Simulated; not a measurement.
## The vacancy V_Cs in CsCaF3 (Pm-3m) at charge +1

One charge state (+1) of a vacancy in CsCaF3 (Pm-3m), run in a cell of 60 host atoms with 1 Cs taken out.

Method: plane-wave PAW DFT, PBEsol; relaxation and single points of a defect supercell at fixed charge in a uniform background.

**1. Set-up**

The cell holds 59 atoms: 11 Cs, 12 Ca and 36 F. Cell: a = 10.048 Å, b = 12.710 Å, c = 8.987 Å, α = 90.0°, β = 90.0°, γ = 108.4°. It derives from CsCaF3 (space group Pm-3m). Nearest the centre at fractional (0.667, 0.667, 0.500): F42 at 3.18 Å, F56 at 3.18 Å, F57 at 3.18 Å, F30 at 3.18 Å, F53 at 3.18 Å, F39 at 3.18 Å, F38 at 3.18 Å, F52 at 3.18 Å. The cell carries charge +1.

As a file:

```xyz
59
Lattice="8.9875 4.4937 0.0000 -8.9875 8.9875 0.0000 0.0000 0.0000 8.9875" Properties=species:S:1:pos:R:3 pbc="T T T"
Cs    0.0000    0.0000    0.0000
Cs    0.0000    4.4937    0.0000
Cs    4.4937    4.4937    0.0000
Ca   -2.2469    2.2469    2.2469
Ca    2.2469    2.2469    2.2469
Ca    2.2469    6.7406    2.2469
F     0.0000    2.2469    2.2469
F     4.4937    2.2469    2.2469
F     4.4937    6.7406    2.2469
F    -2.2469    4.4937    2.2469
F     2.2469    4.4937    2.2469
F     6.7406    4.4937    2.2469
F    -2.2469    2.2469    0.0000
F     2.2469    2.2469    0.0000
F     2.2469    6.7406    0.0000
Cs    0.0000    0.0000    4.4937
Cs    0.0000    4.4937    4.4937
Cs    4.4937    4.4937    4.4937
Ca   -2.2469    2.2469    6.7406
Ca    2.2469    2.2469    6.7406
Ca    2.2469    6.7406    6.7406
F     0.0000    2.2469    6.7406
F     4.4937    2.2469    6.7406
F     4.4937    6.7406    6.7406
F    -2.2469    4.4937    6.7406
F     2.2469    4.4937    6.7406
F     6.7406    4.4937    6.7406
F    -2.2469    2.2469    4.4937
F     2.2469    2.2469    4.4937
F     2.2469    6.7406    4.4937
Cs   -4.4937    4.4937    0.0000
Cs   -4.4937    8.9875    0.0000
Cs    0.0000    8.9875    0.0000
Ca   -6.7406    6.7406    2.2469
Ca   -2.2469    6.7406    2.2469
Ca   -2.2469   11.2343    2.2469
F    -4.4937    6.7406    2.2469
F     0.0000    6.7406    2.2469
F     0.0000   11.2343    2.2469
F    -6.7406    8.9875    2.2469
F    -2.2469    8.9875    2.2469
F     2.2469    8.9875    2.2469
F    -6.7406    6.7406    0.0000
F    -2.2469    6.7406    0.0000
F    -2.2469   11.2343    0.0000
Cs   -4.4937    4.4937    4.4937
Cs   -4.4937    8.9875    4.4937
Ca   -6.7406    6.7406    6.7406
Ca   -2.2469    6.7406    6.7406
Ca   -2.2469   11.2343    6.7406
F    -4.4937    6.7406    6.7406
F     0.0000    6.7406    6.7406
F     0.0000   11.2343    6.7406
F    -6.7406    8.9875    6.7406
F    -2.2469    8.9875    6.7406
F     2.2469    8.9875    6.7406
F    -6.7406    6.7406    4.4937
F    -2.2469    6.7406    4.4937
F    -2.2469   11.2343    4.4937
```

Known beforehand: the electronic dielectric constant, 2.41, and the static one, 9.75, from a response run on this crystal (DFPT, PBEsol) at that run's own cell.

The cell's shortest repeat is 9.0 Å.

Spin is on, and the cell's moment is fixed at 2 μB.

**2. Relaxation, PBEsol**

Random displacements of about 0.05 Å break the site symmetry at the start, so that the relaxation can reach a distorted minimum if there is one. Forces are taken at one point at (¼, ¼, ¼). The cell holds 1 electron fewer than the neutral one, with a uniform background that keeps it neutral on the whole. The moment is locked at 2 μB to get this spin state; other moments, where tried, are runs of their own.

Contents of qp1_M2.relax/input.yaml:

```yaml
crystal:
  lattice:
    - [8.98746522, 4.49373261, 0.0]
    - [-4.49373261, 4.49373261, 0.0]
    - [0.0, 0.0, 4.49373261]
  atoms:
    - { symbol: Cs, position: [0.0, 0.0, 0.0] }
    - { symbol: Cs, position: [0.33333333, 0.66666667, 0.0] }
    - { symbol: Cs, position: [0.66666667, 0.33333333, 0.0] }
    - { symbol: Ca, position: [0.0, 0.5, 0.5] }
    - { symbol: Ca, position: [0.33333333, 0.16666667, 0.5] }
    - { symbol: Ca, position: [0.66666667, 0.83333333, 0.5] }
    - { symbol: F, position: [0.16666667, 0.33333333, 0.5] }
    - { symbol: F, position: [0.5, 0.0, 0.5] }
    - { symbol: F, position: [0.83333333, 0.66666667, 0.5] }
    - { symbol: F, position: [0.16666667, 0.83333333, 0.5] }
    - { symbol: F, position: [0.5, 0.5, 0.5] }
    - { symbol: F, position: [0.83333333, 0.16666667, 0.5] }
    - { symbol: F, position: [0.0, 0.5, 0.0] }
    - { symbol: F, position: [0.33333333, 0.16666667, 0.0] }
    - { symbol: F, position: [0.66666667, 0.83333333, 0.0] }
  supercell: [1, 2, 2]
  defects: [{ vacancy: 47 }]
total_charge: 1
basis:
  ecutwfc: 420
  xc_grid: 2
hamiltonian:
  xc: pbesol
kpoints:
  mp_grid: { grid: [1, 1, 1], shift: [0.25, 0.25, 0.25] }
magnetization:
  spin_polarized: true
  initial_magnetization: 2
  spin_locking: { lock_magnetization: hard }
scf:
  occupations: { method: fixed }
  max_iter: 100
output:
  forces: true
  charged_corrections: { epsilon: 2.41, static_epsilon: 9.75 }
relax:
  f_tol: 0.02
  max_steps: 80
  random_displacement: { amplitude: 0.05, seed: 9970 }
checkpoint:
  write: "../qp1_M2.relax.run"
  compress: false
  write_wavefunctions: true
  write_every: 100000
```

Started as:

```console
> dft run input.yaml --threads 4 --pin off --max-ram 7536MiB --backend cpu --events-out ev --progress --plain --runs-dir out
```

Numbers of over 12 decimals in the logs are rounded to 6 here.

The log of the run:

```text
[... repeated set-up lines and file paths are left out, and long positions are rounded to six places ...]
Engine: dft, x86_64-unknown-linux-gnu
Pseudopotentials: kind: paw
Pseudopotential: Cs, paw, valence charge 9, recommended cutoff 420 eV (normal), Cs.paw
Pseudopotential: Ca, paw, valence charge 10, recommended cutoff 420 eV (normal), Ca.paw
Pseudopotential: F, paw, valence charge 7, recommended cutoff 420 eV (normal), F.paw
Functional definition: PBEsol
  exchange = pbesol_x
  correlation = pbesol_c
Crystal: 59 atoms, lattice volume = 1088.937 Å³
Basis set: ecut = 420 eV, 21293 PW (Γ), exchange–correlation on 144×180×128 points (8 copies of the dense FFT grid, shifted against one another)
Bands: 295, of which v1, the nominal top of the filled ones, is band 235 counted from 1 (234 counted from 0)
Symmetry: 1 space group operations
k-points: 1
Non-local potential: Cs, projectors of the file, l = 0: 3, l = 1: 2, l = 2: 2, l = 3: 2
Non-local potential: Ca, projectors of the file, l = 0: 3, l = 1: 2, l = 2: 2
Non-local potential: F, projectors of the file, l = 0: 2, l = 1: 2, l = 2: 1
PAW form: soft (Blöchl's): semilocal exchange-correlation on the pseudo side does not see the compensation charge
PAW frozen core: Cs, regenerated for the run's functional, and the local potential with it (the file was generated under x = pbe(κ = 0.804, μ = 0.219515), c = pbe(β = 0.066725))
PAW frozen core: Ca, regenerated for the run's functional, and the local potential with it (the file was generated under x = pbe(κ = 0.804, μ = 0.219515), c = pbe(β = 0.066725))
PAW frozen core: F, regenerated for the run's functional, and the local potential with it (the file was generated under x = pbe(κ = 0.804, μ = 0.219515), c = pbe(β = 0.066725))
PAW one-centre angular grid: Cs, 194 points (default); XC on 64 Gauss nodes
PAW one-centre angular grid: Ca, 110 points (default); XC on 64 Gauss nodes
PAW one-centre angular grid: F, 110 points (default); XC on 64 Gauss nodes
Initial density: superposition of atomic densities (chi_scale 0.1, normalization cell, long waves kept (reshape's long-wave potential 0.48 eV rms))
Starting moments: Σ|m| = 2 μB on 59 of 59 sites
Initial wavefunctions: pseudopotential atomic-orbital guess
Functional: x = pbesol(κ = 0.804, μ = 0.123457), c = pbesol(β = 0.046)
SCF iter   1: F=—  HF=-111970.258370 eV  |F-HF|=—  |Δ(HF+E_count)|=         —  Δρ=9.30e-2 (↑8.81e-2 ↓9.30e-2)  dr2=3.44e2  dr2_m=6.95e-1  M=2.000 μB ∫|m|=2.155 μB  β_m=0.30  ethr=3.10e-3  ⟨swp⟩=7.0  Hψ=1988  notcnv=0  defer=118
preconditioner: auto → Resta (q_TF=auto, 2.372 Å⁻¹)  ε∞=4.0  [insulator: Δε(μ)=0.017 eV  Ē_g=12.123 eV  n_scr=240 (ndim 8)  ℏωp=21.1 eV  f_vac=0.021  ε∞_Penn≈4.0]
spin=Collinear: Resta preconditioning applied to the charge; magnetization (m = ρ↑ − ρ↓) channel mixes plain (no charge-response kernel on spin).
SCF iter   2: F=—  HF=-111898.986220 eV  |F-HF|=—  |Δ(HF+E_count)|=    7.13e1  Δρ=3.46e-2 (↑1.94e-2 ↓3.46e-2)  dr2=4.31e1  dr2_m=1.89e0  M=2.000 μB ∫|m|=2.191 μB  β_m=0.33  ethr=3.10e-3  ⟨swp⟩=6.5  Hψ=1671  notcnv=0  defer=118
SCF iter   3: F=—  HF=-111893.690564 eV  |F-HF|=—  |Δ(HF+E_count)|=    5.30e0  Δρ=2.92e-2 (↑1.41e-2 ↓2.92e-2)  dr2=2.33e1  dr2_m=1.22e0  M=2.000 μB ∫|m|=2.216 μB  β_m=0.33  ethr=3.10e-3  ⟨swp⟩=5.0  Hψ=1224  notcnv=0  defer=117
SCF iter   4: F=—  HF=-111890.396822 eV  |F-HF|=—  |Δ(HF+E_count)|=    3.29e0  Δρ=2.41e-2 (↑9.27e-3 ↓2.41e-2)  dr2=1.32e1  dr2_m=1.13e0  M=2.000 μB ∫|m|=2.200 μB  β_m=0.46  ethr=3.10e-3  ⟨swp⟩=4.5  Hψ=1118  notcnv=0  defer=112
SCF iter   5: F=—  HF=-111889.673700 eV  |F-HF|=—  |Δ(HF+E_count)|=   7.23e-1  Δρ=2.99e-2 (↑7.81e-3 ↓2.99e-2)  dr2=1.68e1  dr2_m=1.78e0  M=2.000 μB ∫|m|=2.255 μB  β_m=0.42  ethr=2.82e-3  ⟨swp⟩=3.5  Hψ=1062  notcnv=0  defer=117
SCF iter   6: F=—  HF=-111889.867623 eV  |F-HF|=—  |Δ(HF+E_count)|=   1.94e-1  Δρ=4.54e-2 (↑6.61e-3 ↓4.54e-2)  dr2=3.47e1  dr2_m=4.30e0  M=2.000 μB ∫|m|=2.323 μB  β_m=0.31  ethr=2.82e-3  ⟨swp⟩=3.5  Hψ=948  notcnv=0  defer=114
SCF iter   7: F=—  HF=-111889.614745 eV  |F-HF|=—  |Δ(HF+E_count)|=   2.53e-1  Δρ=4.22e-2 (↑5.04e-3 ↓4.22e-2)  dr2=3.06e1  dr2_m=3.79e0  M=2.000 μB ∫|m|=2.333 μB  β_m=0.30  ethr=2.82e-3  ⟨swp⟩=2.0  Hψ=1079  notcnv=0  defer=116
SCF iter   8: F=—  HF=-111888.913906 eV  |F-HF|=—  |Δ(HF+E_count)|=   7.01e-1  Δρ=3.60e-2 (↑3.20e-3 ↓3.60e-2)  dr2=2.18e1  dr2_m=3.02e0  M=2.000 μB ∫|m|=2.334 μB  β_m=0.21  ethr=2.82e-3  ⟨swp⟩=2.5  Hψ=924  notcnv=0  defer=116
SCF iter   9: F=—  HF=-111888.464210 eV  |F-HF|=—  |Δ(HF+E_count)|=   4.50e-1  Δρ=2.41e-2 (↑3.01e-3 ↓2.41e-2)  dr2=9.49e0  dr2_m=1.43e0  M=2.000 μB ∫|m|=2.322 μB  β_m=0.21  ethr=2.82e-3  ⟨swp⟩=1.0  Hψ=630  notcnv=0  defer=116
SCF iter  10: F=—  HF=-111888.168678 eV  |F-HF|=—  |Δ(HF+E_count)|=   2.96e-1  Δρ=1.92e-2 (↑3.00e-3 ↓1.92e-2)  dr2=4.43e0  dr2_m=8.97e-1  M=2.000 μB ∫|m|=2.255 μB  β_m=0.24  ethr=2.02e-3  ⟨swp⟩=1.0  Hψ=480  notcnv=0  defer=111
SCF iter  11: F=—  HF=-111887.987080 eV  |F-HF|=—  |Δ(HF+E_count)|=   1.82e-1  Δρ=1.71e-2 (↑3.17e-3 ↓1.71e-2)  dr2=4.62e0  dr2_m=7.02e-1  M=2.000 μB ∫|m|=2.212 μB  β_m=0.27  ethr=9.43e-4  ⟨swp⟩=2.0  Hψ=563  notcnv=0  defer=116
SCF iter  12: F=—  HF=-111888.084388 eV  |F-HF|=—  |Δ(HF+E_count)|=   9.73e-2  Δρ=1.72e-2 (↑3.36e-3 ↓1.72e-2)  dr2=4.81e0  dr2_m=6.34e-1  M=2.000 μB ∫|m|=2.218 μB  β_m=0.22  ethr=9.43e-4  ⟨swp⟩=2.5  Hψ=1021  notcnv=0  defer=114
SCF iter  13: F=—  HF=-111887.913649 eV  |F-HF|=—  |Δ(HF+E_count)|=   1.71e-1  Δρ=1.37e-2 (↑2.31e-3 ↓1.37e-2)  dr2=2.59e0  dr2_m=4.85e-1  M=2.000 μB ∫|m|=2.230 μB  β_m=0.23  ethr=9.43e-4  ⟨swp⟩=2.0  Hψ=557  notcnv=0  defer=114
SCF iter  14: F=—  HF=-111887.884846 eV  |F-HF|=—  |Δ(HF+E_count)|=   2.88e-2  Δρ=1.47e-2 (↑2.05e-3 ↓1.47e-2)  dr2=3.39e0  dr2_m=4.90e-1  M=2.000 μB ∫|m|=2.213 μB  β_m=0.22  ethr=5.51e-4  ⟨swp⟩=1.5  Hψ=484  notcnv=0  defer=115
SCF iter  15: F=—  HF=-111887.840596 eV  |F-HF|=—  |Δ(HF+E_count)|=   4.43e-2  Δρ=1.15e-2 (↑1.75e-3 ↓1.15e-2)  dr2=2.13e0  dr2_m=3.29e-1  M=2.000 μB ∫|m|=2.199 μB  β_m=0.15  ethr=5.51e-4  ⟨swp⟩=1.5  Hψ=561  notcnv=0  defer=115
SCF iter  16: F=—  HF=-111887.864468 eV  |F-HF|=—  |Δ(HF+E_count)|=   2.39e-2  Δρ=1.35e-2 (↑1.62e-3 ↓1.35e-2)  dr2=2.90e0  dr2_m=4.40e-1  M=2.000 μB ∫|m|=2.213 μB  β_m=0.14  ethr=4.52e-4  ⟨swp⟩=1.5  Hψ=484  notcnv=0  defer=114
SCF iter  17: F=—  HF=-111887.828479 eV  |F-HF|=—  |Δ(HF+E_count)|=   3.60e-2  Δρ=9.40e-3 (↑1.35e-3 ↓9.40e-3)  dr2=1.35e0  dr2_m=2.09e-1  M=2.000 μB ∫|m|=2.173 μB  β_m=0.12  ethr=4.52e-4  ⟨swp⟩=1.0  Hψ=482  notcnv=0  defer=115
[...]
SCF iter  28: F=—  HF=-111888.422398 eV  |F-HF|=—  |Δ(HF+E_count)|=   3.17e-9  Δρ=5.42e-6 (↑1.09e-6 ↓5.42e-6)  dr2=3.32e-7  dr2_m=7.48e-8  M=2.000 μB ∫|m|=2.159 μB  β_m=0.18  ethr=2.13e-11  ⟨swp⟩=2.0  Hψ=1060  notcnv=0  recentre
SCF iter  29: F=—  HF=-111888.422398 eV  |F-HF|=—  |Δ(HF+E_count)|=   1.78e-8  Δρ=1.24e-5 (↑8.02e-7 ↓1.24e-5)  dr2=1.38e-6  dr2_m=3.76e-7  M=2.000 μB ∫|m|=2.159 μB  β_m=0.12  ethr=3.13e-11  ⟨swp⟩=1.0  Hψ=481  notcnv=0  defer=109
SCF iter  30: F=—  HF=-111888.422398 eV  |F-HF|=—  |Δ(HF+E_count)|=   1.48e-8  Δρ=7.73e-6 (↑5.90e-7 ↓7.73e-6)  dr2=5.42e-7  dr2_m=1.49e-7  M=2.000 μB ∫|m|=2.159 μB  β_m=0.09  ethr=3.13e-11  ⟨swp⟩=1.0  Hψ=481  notcnv=0  defer=109
iter 31 did not close the SCF: its close was put off for a magnetic moment that had not settled (scf_convergence_deferred on its scf_iter line)
SCF iter  31: F=-111888.422398 eV  HF=-111888.422398 eV  |F-HF|=6.37e-8  |Δ(HF+E_count)|=   1.62e-9  Δρ=2.56e-6 (↑4.06e-7 ↓2.56e-6)  dr2=7.94e-8  dr2_m=1.59e-8  M=2.000 μB ∫|m|=2.159 μB  β_m=0.10  ethr=2.13e-11  ⟨swp⟩=1.0  Hψ=1079  notcnv=0
iter 32 did not close the SCF: its close was put off for a magnetic moment that had not settled (scf_convergence_deferred on its scf_iter line)
SCF iter  32: F=-111888.422398 eV  HF=-111888.422398 eV  |F-HF|=7.79e-8  |Δ(HF+E_count)|=  1.75e-10  Δρ=2.66e-6 (↑3.78e-7 ↓2.66e-6)  dr2=9.25e-8  dr2_m=1.75e-8  M=2.000 μB ∫|m|=2.159 μB  β_m=0.08  ethr=1.69e-11  ⟨swp⟩=1.0  Hψ=1079  notcnv=0
iter 33 did not close the SCF: its close was put off for a magnetic moment that had not settled (scf_convergence_deferred on its scf_iter line)
SCF iter  33: F=-111888.422398 eV  HF=-111888.422398 eV  |F-HF|=9.47e-9  |Δ(HF+E_count)|=  8.44e-10  Δρ=1.00e-6 (↑3.29e-7 ↓1.00e-6)  dr2=1.37e-8  dr2_m=2.49e-9  M=2.000 μB ∫|m|=2.159 μB  β_m=0.10  ethr=1.69e-11  ⟨swp⟩=1.0  Hψ=1079  notcnv=0
iter 34 did not close the SCF: its close was put off for a magnetic moment that had not settled (scf_convergence_deferred on its scf_iter line)
SCF iter  34: F=-111888.422398 eV  HF=-111888.422398 eV  |F-HF|=4.25e-9  |Δ(HF+E_count)|=  8.73e-11  Δρ=6.06e-7 (↑2.75e-7 ↓6.06e-7)  dr2=5.92e-9  dr2_m=9.61e-10  M=2.000 μB ∫|m|=2.159 μB  β_m=0.13  ethr=2.91e-12  ⟨swp⟩=1.0  Hψ=1079  notcnv=0
iter 35 did not close the SCF: its close was put off for a magnetic moment that had not settled (scf_convergence_deferred on its scf_iter line)
SCF iter  35: F=-111888.422398 eV  HF=-111888.422398 eV  |F-HF|=5.91e-9  |Δ(HF+E_count)|=  5.82e-11  Δρ=6.34e-7 (↑2.33e-7 ↓6.34e-7)  dr2=7.18e-9  dr2_m=9.89e-10  M=2.000 μB ∫|m|=2.159 μB  β_m=0.12  ethr=1.26e-12  ⟨swp⟩=1.0  Hψ=1079  notcnv=0
SCF iter  36: F=-111888.422398 eV  HF=-111888.422398 eV  |F-HF|=2.76e-9  |Δ(HF+E_count)|=  1.75e-10  Δρ=4.97e-7 (↑1.96e-7 ↓4.97e-7)  dr2=3.59e-9  dr2_m=6.15e-10  M=2.000 μB ∫|m|=2.159 μB  ethr=1.26e-12  ⟨swp⟩=1.0  Hψ=1079  notcnv=0
SCF 4 converged in 36 iterations: F = -111888.422398 eV  dr2 = 3.59e-9
relax step   4: F+E_penalty+E_count = -111888.42239767 eV  Δ(F+E_penalty+E_count) = -1.418e-3 eV  max|allowed force component| = 1.401e-2 eV/Å  Δτ_max = 0.0226 Å  (36 SCF iters, accepted)
NSCF: frozen V_eff on 1 k-points
the band table was solved once a step of the walk had ended and its energy, with any forces and stress, was formed, with the checks that follow a solve (2727 applications of the Hamiltonian). They found nothing against the state; [...]
SCF converged after 36 iterations
Stability checked in part: among states of this total moment the steps that led to this state did not find it unstable. No probe was made; neither looks for a lower state of another moment (fixed_total_moment; see scf.lower_state_search)
Magnetization: 2.0000 μB (236.0000 up, 234.0000 down)
Absolute magnetization: 2.1588 μB (∫|ρ↑−ρ↓|, with the PAW one-centre terms)
Spin contamination: 0.0011 ħ² per cell (⟨S²⟩ above its minimum at these occupations)
Per-site moments (μB) at R_I (Å): [(0.00156541, 1.257915), (0.00160285, 1.257879), (-1.247100676289757e-5, 1.302563), [... 56 left out ...]
Free energy (F): -111888.422398 eV
Harris-Foulkes:  -111888.422398 eV  (|F-HF|=2.76e-9)
Internal energy: -111888.422398 eV  (E = F + TS)
E sigma→0 (E₀):  -111888.422398 eV
Fermi energy:    2.151157 (↑ 2.064910, ↓ 2.151157) eV
--- Per-component energies (eV) ---
  E_band       = -3165.812882
  E_kinetic    = 12340.510174
  E_local      = -35421.741364  (includes V_loc(G=0)·N_el)
  E_nonlocal   = 3772.967634
  E_hartree    = 13315.716343
  E_xc         = -6381.446491
  E_vxc        = -7109.701462  (∫ρ·V_xc dr)
  E_paw        = -71826.377577  (= ΣΔE_a)
  E_vpaw       = -3379.352751  (= ΣTr[D̂ρ^β])
  E_aug_tail   = 0.072949  (compensation charges beyond the density's cutoff)
  E_ewald      = -27692.663294
  E_core_change = 4.539227  (= ΣΔE_core)
  E_smearing   = -0.000000  (= −TS)
  E_closure    = -0.000000  (closes the sum)
  E_deformation_potential = 14.044822  (in the stress; not in F)
  Σ components = -111888.422398   (vs F -111888.422398, Δ=0.00e0)
--- Forces (eV/Å), atoms counted from 1 ---
  atom   1  Cs    -0.00102765    -0.00117628     0.00087995
  atom   2  Cs     0.00160366    -0.00014463     0.00100479
  [... 27 atoms left out ...]
  atom  30  F     -0.00616445     0.00832505    -0.00316007
  [... 7 atoms left out ...]
  atom  38  F      0.00387080    -0.00349870    -0.00177479
  atom  39  F     -0.00102213     0.00425169    -0.00521817
  [... 2 atoms left out ...]
  atom  42  F     -0.01006503    -0.00181714     0.00663059
  [... 9 atoms left out ...]
  atom  52  F     -0.00059816    -0.00150655    -0.00066330
  atom  53  F     -0.00161099     0.00296718     0.00153978
  [... 1 atom left out ...]
  atom  55  F      0.00618020     0.00187799    -0.00421550
  atom  56  F      0.00319635    -0.00037381     0.00344027
  atom  57  F     -0.00120129    -0.00252416    -0.00160132
  [... 1 atom left out ...]
  atom  59  F      0.01063591    -0.01400510     0.00244143
  max |Σ_I F_I| component: 1.47e-5 eV/Å
--- Charged-cell corrections in eV (Makov–Payne, q = +1.000 e, ε = 9.750) ---
  F (periodic)     = -111888.422398  (uncorrected; the corrections below are reported, never added to it)
  E_corr1          = +0.199289  (monopole, q²α_M/2εL)
  F Makov-Payne    = -111888.223108  (F + E_corr1; no measured alignment; for a localised charge, not one spread in a band: unchecked)
  no potential alignment in this run, which stands beside a crystal: run the host's input off dft write-host-input, and read the two finished runs by dft place-levels (neither reads a slab, a wire or a sheet, whose cell leaves a vacuum)
--- Band table (eV) ---
  k-point 0 ↑: bands = ["-33.1432", "-33.1416", "-33.1381", "-33.1365", [... 287 left out ...] "12.0943", "12.1503", "12.2092", "12.2318"]
  k-point 0 ↓: bands = ["-33.1444", "-33.1427", "-33.1395", "-33.1378", [... 287 left out ...] "12.1007", "12.1559", "12.2153", "12.2386"]
--- Relaxed structure (4 steps of the walk, 4 accepted, 0 SCFs on fresh bases) ---
  F+E_penalty+E_count = -111888.42239767 eV   max|allowed force component| = 1.401e-2 eV/Å
  atoms:
    - { symbol: Cs, position: [0.002195, 0.001052, -0.000449] }
    - { symbol: Cs, position: [0.332954, 0.332595, 0.000156] }
    [... 27 atoms left out ...]
    - { symbol: F, position: [0.666429, 0.405922, 0.500074] }
    [... 7 atoms left out ...]
    - { symbol: F, position: [0.493477, 0.493039, 0.239284] }
    - { symbol: F, position: [0.841096, 0.839784, 0.239649] }
    [... 2 atoms left out ...]
    - { symbol: F, position: [0.841504, 0.579616, 0.237958] }
    [... 9 atoms left out ...]
    - { symbol: F, position: [0.493893, 0.493535, 0.760961] }
    - { symbol: F, position: [0.841823, 0.840757, 0.760184] }
    [... 1 atom left out ...]
    - { symbol: F, position: [0.494183, 0.753913, 0.761551] }
    - { symbol: F, position: [0.840153, 0.580499, 0.759352] }
    - { symbol: F, position: [0.016074, 0.753151, 0.499471] }
    [... 1 atom left out ...]
    - { symbol: F, position: [0.668792, 0.928339, 0.499737] }
```

The job ended after 3.2 min (4 threads of Intel Xeon 6975P-C (Granite Rapids), shared host; peak memory 3.5 GiB; 12 min of CPU time).

Relaxation path:

```tsv
step	energy less that of the first step (eV)	largest force component (eV/Å)
1	0.0000	0.6593
2	-0.4664	0.3061
3	-0.5967	0.0295
4	-0.5981	0.0140
```

The atoms that moved most (Å, from the sites as typed, ahead of the random displacement, the mean shift of all atoms taken out):

```tsv
atom	dx	dy	dz	length
F42	0.100	-0.003	-0.107	0.146
F57	0.109	0.095	-0.004	0.145
F59	-0.093	0.109	-0.001	0.143
F55	-0.094	0.003	0.105	0.141
F58	-0.103	-0.091	0.003	0.138
F38	-0.003	-0.098	-0.095	0.137
F53	0.003	0.099	0.093	0.136
F30	0.087	-0.104	0.002	0.136
```

The largest force component ends at 0.0140 eV/Å, within the tolerance of 0.02 eV/Å. The energy fell by 0.60 eV, counted from the randomly displaced start.

The atoms nearest to the centre after the run:

```tsv
atom	distance (Å)
F41	3.293
F56	3.298
F58	3.306
F52	3.308
F39	3.309
F38	3.311
F55	3.313
F30	3.313
F53	3.316
F59	3.319
F42	3.330
F57	3.331
```

(Continued in part 2 of 2.)

[Logs are printed without paths, hosts, clocks, repeated set-up lines and the standing remarks that a program may print on its own settings, such as how far it seeks lower states.]

[Hosts, paths, dates, database ids (printed as entryN), source tags and the programs' standing remarks are cut or masked in the printed files.]

[A defect's name tells the site on which it was built; relaxed atoms can leave that site.]

[For some hosts the program warned that the k-mesh of the response run may be too coarse for force constants and the static dielectric constant; such warnings are not shown here.]
